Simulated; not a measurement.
# The antisite As_Ga in GaAs (F-43m) at charge +1, part 2 of 2

How does the lattice of GaAs (F-43m) respond to As_Ga at charge +1, and which states lie at the filling edge? The model is a cell of 64 host atoms with 1 Ga taken out and 1 As put in.

Plane-wave PAW DFT, PBEsol; relaxation and single points of a defect supercell at fixed charge in a uniform background.

So far: The starting structure; Relaxation, PBEsol.

## (3) Levels and charges at this geometry

Level of this step: plane-wave PAW DFT, PBEsol; single point of a supercell at fixed charge in a uniform background; PAW set soft_1.

This run also reports how far each state near the gap is spread, and the spin density at the nuclei.

File qp1_M1.a0/input.yaml:

```yaml
crystal:
  checkpoint: "../qp1_M1.relax.run"
  host: checkpoint
total_charge: 1
basis:
  ecutwfc: 420
  xc_grid: 2
hamiltonian:
  xc: pbesol
  pseudopotentials: { kind: paw, paw: { folder: soft_1 }, xc_functional: pbe }
kpoints:
  mp_grid: { grid: [1, 1, 1], shift: [0.25, 0.25, 0.25] }
magnetization:
  spin_polarized: true
  initial_magnetization: 1
  spin_locking: { lock_magnetization: hard }
scf:
  occupations: { method: fixed }
  max_iter: 100
output:
  forces: true
  charged_corrections:
    epsilon: 14.26
    static_epsilon: 16.21
    defect_position: [0.5, 0.5, 0.5]
  eigenvalues: true
  eigenstates: { localisation: true }
  efg: {}
checkpoint:
  read: "../qp1_M1.relax.run"
  write: "../qp1_M1.a0.run"
  compress: false
  write_wavefunctions: false
  write_every: 100000
```

Launch:

```console
$ dft run input.yaml --threads 32 --pin off --max-ram 84787MiB --backend cuda --events-out ev --progress --plain --runs-dir out --max-vram 78GiB
```

Numbers of over 12 decimals in the logs are rounded to 6 here.

The program printed:

```text
[...]
crystal.checkpoint: the structure is that of <dir>, a `relax` run, at its step 5: its result, under pbesol at a charge of 1 e; 64 atoms read, 0 with a starting moment; crystal.structure_sha256 for this input is
[...]
device memory: the entry about to start is reckoned to put 11.0 GiB on a device that reports 173.1 GiB free (of which the cap on the GPU budget leaves the run 78.0 GiB)
GPU FFT provider: cuFFT
GPU libraries: cuBLAS 13.8.1, cuFFT 12.4.0, cuSOLVER 12.3.2
GPU matrix products: emulated (plane waves: as basis.precision tells), large ones in fixed point in workspaces of 1.00 GiB
Crystal: 64 atoms, lattice volume = 1450.572 Å³
Basis set: ecut = 420 eV, 28353 PW (Γ), exchange–correlation on 160×160×160 points (8 copies of the dense FFT grid, shifted against one another)
Bands: 539, of which v1, the nominal top of the filled ones, is band 449 counted from 1 (448 counted from 0)
Symmetry: 1 space group operations
[...]
k-points: 1
[...]
Stability of the state it starts from, as read at its close in the collinear treatment: not read negative (Ritz values of 1 − χ₀K, real part plus size of imaginary part, from 1.1 to 1.2, by its mixing steps under no symmetry); [...]
Starting moments: Σ|m| = 1 μB on 64 of 64 sites; this step starts from the density that it was given
[...]
GPU buffer pool allocated for 512000 grid points (all kernels)
GPU transforms: local potential and band sums: pruned to the plane-wave sphere, on 75×75×75
[...]
SCF iter   1: F=—  HF=-274895.792627 eV  |Δ(HF+E_count)|=         —  Δρ=1.16e-6 (↑1.15e-6 ↓1.16e-6)  dr2=9.80e-8  dr2_m=3.01e-10  M=1.000 μB ∫|m|=1.112 μB  Hψ=2658
[...]
SCF iter   2: F=-274895.792627 eV  HF=-274895.792627 eV  |Δ(HF+E_count)|=   7.68e-9  Δρ=8.45e-7 (↑8.37e-7 ↓8.45e-7)  dr2=5.82e-8  dr2_m=1.73e-10  M=1.000 μB ∫|m|=1.112 μB  Hψ=2899
SCF 1 converged in 2 iterations: F = -274895.792627 eV  dr2 = 5.82e-8
[...]
SCF converged after 2 iterations
[...]
Magnetization: 1.0000 μB (449.0000 up, 448.0000 down)
Absolute magnetization: 1.0992 μB (∫|ρ↑−ρ↓|, with the PAW one-centre terms)
[...]
Per-site moments (μB) at R_I (Å): [(-4.850940344814466e-5, 1.009772), (0.000724073, 1.009452), (0.000723859, 1.009476), [... 6 left out ...]
Free energy (F): -274895.792627 eV
[...]
Internal energy: -274895.792627 eV  (E = F + TS)
E sigma→0 (E₀):  -274895.792627 eV
Fermi energy:    8.015993 (↑ 8.015993, ↓ 7.517214) eV
[...]
--- Forces (eV/Å), atoms counted from 1 ---
  atom   1  Ga    -0.00119124     0.00151296     0.00077488
  atom   2  Ga    -0.00009524     0.00098470     0.00060765
  [... 4 atoms left out ...]
  [... 58 more lines of this table ...]
  max |Σ_I F_I| component: 4.63e-6 eV/Å
--- PAW observables at the nuclei: V_zz in 10²¹ V/m², potentials from the cell's mean, atoms counted from 1 ---
  [...]
--- Charged-cell corrections in eV (Makov–Payne, q = +1.000 e, ε = 14.260 of the electrons, 16.210 with the ions) ---
[...]
E_corr1          = +0.126550  (monopole, q²α_M/2εL)
  F Makov-Payne    = n/a  (the rows are of the electrons' constant alone; dft place-levels tells what screens the charge)
[...]
--- Band table (eV) ---
[...]
```

It took 5.1 s on 1 × NVIDIA GB200 with 32 threads of Arm Neoverse V2, shared host; peak memory 2.7 GiB; 73 s of CPU time.

States next to the filling edge at the first k-point, on the run's own zero (eigenstates.tsv). The participation number counts the atoms that a state is spread over, of 64; bands count from 0.

| spin | band | energy (eV) | occupation | participation | largest share on | share |
| --- | --- | --- | --- | --- | --- | --- |
| down | 442 | 6.744 | 1.00 | 50.7 | As61 | 0.04 |
| down | 443 | 7.027 | 1.00 | 45.4 | As39 | 0.05 |
| down | 444 | 7.027 | 1.00 | 45.4 | As13 | 0.06 |
| down | 445 | 7.069 | 1.00 | 47.2 | As32 | 0.03 |
| down | 446 | 7.517 | 1.00 | 52.5 | As6 | 0.03 |
| down | 447 | 7.517 | 1.00 | 52.5 | As5 | 0.03 |
| down | 448 | 8.184 | 0.00 | 15.1 | As53 | 0.12 |
| down | 449 | 8.947 | 0.00 | 56.4 | As8 | 0.03 |
| down | 450 | 9.297 | 0.00 | 33.8 | As57 | 0.11 |
| down | 451 | 9.297 | 0.00 | 33.8 | As57 | 0.11 |
| down | 452 | 9.312 | 0.00 | 25.8 | As57 | 0.13 |
| up | 443 | 7.019 | 1.00 | 44.9 | As39 | 0.05 |
| up | 444 | 7.019 | 1.00 | 44.9 | As13 | 0.06 |
| up | 445 | 7.062 | 1.00 | 47.2 | As32 | 0.03 |
| up | 446 | 7.508 | 1.00 | 52.3 | As6 | 0.03 |
| up | 447 | 7.508 | 1.00 | 52.3 | As5 | 0.03 |
| up | 448 | 8.016 | 1.00 | 14.1 | As53 | 0.13 |
| up | 449 | 8.927 | 0.00 | 57.4 | As8 | 0.03 |
| up | 450 | 9.244 | 0.00 | 26.6 | As57 | 0.13 |
| up | 451 | 9.245 | 0.00 | 26.6 | As57 | 0.13 |
| up | 452 | 9.271 | 0.00 | 21.7 | As57 | 0.15 |
| up | 453 | 9.318 | 0.00 | 53.7 | As16 | 0.03 |

Under PBEsol at one point at (¼, ¼, ¼), the highest filled state is spin up, spread over 14 of 64 atoms, and the lowest empty one, 0.17 eV above it, is spin down, spread over 15 of 64 atoms.

The largest moments in the atoms' spheres: As57 0.08, As53 0.08, As46 0.08, As31 0.08, As8 0.03, Ga17 0.01 μB.

Contact couplings A = (2/3) μ0 ge μB gN μN ρs / (2S h), for each element's most abundant magnetic isotope:

| atom | isotope | distance from the centre (Å) | contact spin density (e/Å³) | A (MHz) |
| --- | --- | --- | --- | --- |
| As57 | 75As | 0.04 | 18.9 | 2155.5 |
| As31 | 75As | 2.55 | 1.99 | 226.0 |
| As53 | 75As | 2.56 | 1.98 | 225.9 |
| As46 | 75As | 2.55 | 1.98 | 225.9 |
| Ga33 | 69Ga | 7.99 | 0.948 | 151.2 |
| Ga17 | 69Ga | 7.99 | 0.948 | 151.1 |
| Ga9 | 69Ga | 7.99 | 0.944 | 150.5 |
| As54 | 75As | 6.18 | 0.748 | 85.2 |
| As55 | 75As | 6.18 | 0.748 | 85.1 |
| As45 | 75As | 6.17 | 0.748 | 85.1 |

From the caveats of place-levels on the PBEsol run of this state at one point at (¼, ¼, ¼), each cut to its opening words:

- charge +1 (1 μB): how wide its charge is, is not read beside other atoms or cores, and a band state would take no correction
- charge +1 (1 μB): its displacements don't fall off away from the defect: farther atoms stand 0.013 Å off the host's places

## (4) What came out

```yaml
charge: +1
total_moment: 1.00 μB, locked in the input
energy_gained_in_the_first_finished_relaxation_of_this_state_as_set_up: 0.70 eV, from the randomly displaced start
largest_displacement_from_the_ideal_sites: 0.11 Å
neighbours_of_as57: As 2.51, As 2.54, As 2.54, As 2.54, Ga 3.98, Ga 3.98, Ga 3.99 Å
correction_by_place_levels_image_charge_and_alignment_pbesol: 0.14 eV
move_of_as57_off_its_site: 0.04 Å
highest_filled_state_at_the_first_k_point: spin up, spread over 14 of 64 atoms
lowest_empty_state_at_the_first_k_point: 0.17 eV above it, spin down, spread over 15 of 64 atoms
largest_moment_in_an_atom_s_sphere: 0.08 μB on As57, 0.0 Å from the centre; 3 others come within a tenth of that
largest_contact_hyperfine_coupling: 2155 MHz (75As, As57)
```

At charge +1 the cell relaxes by 0.70 eV from its start (a figure that depends in part on that start) in its first finished relaxation; after the last one (PBEsol) atoms stand up to 0.11 Å from the ideal sites; at the first k-point the highest filled state is spread over 14 of 64 atoms and the lowest empty one lies 0.17 eV above it. place-levels (PBEsol) holds charge +1 at 1 μB, and puts (+2/+1) at -0.02 eV above the valence top, with a gap of 0.42 eV. The energy fell by 0.698 eV from the randomly displaced start; against the sites as typed, As53 ends farthest off, by 0.11 Å, once the mean shift is taken out. What this leaves open: one k-point off the zone centre stands for the whole zone; PBEsol makes the gap too small and tends to spread out bound carriers.

[Logs are printed without paths, hosts, clocks, repeated set-up lines and the standing remarks that a program may print on its own settings, such as how far it seeks lower states.]

[Hosts, paths, dates, database ids (printed as entryN), source tags and the programs' standing remarks are cut or masked in the printed files.]

[A defect's name tells the site on which it was built; relaxed atoms can leave that site.]

[For some hosts the program warned that the k-mesh of the response run may be too coarse for force constants and the static dielectric constant; such warnings are not shown here.]
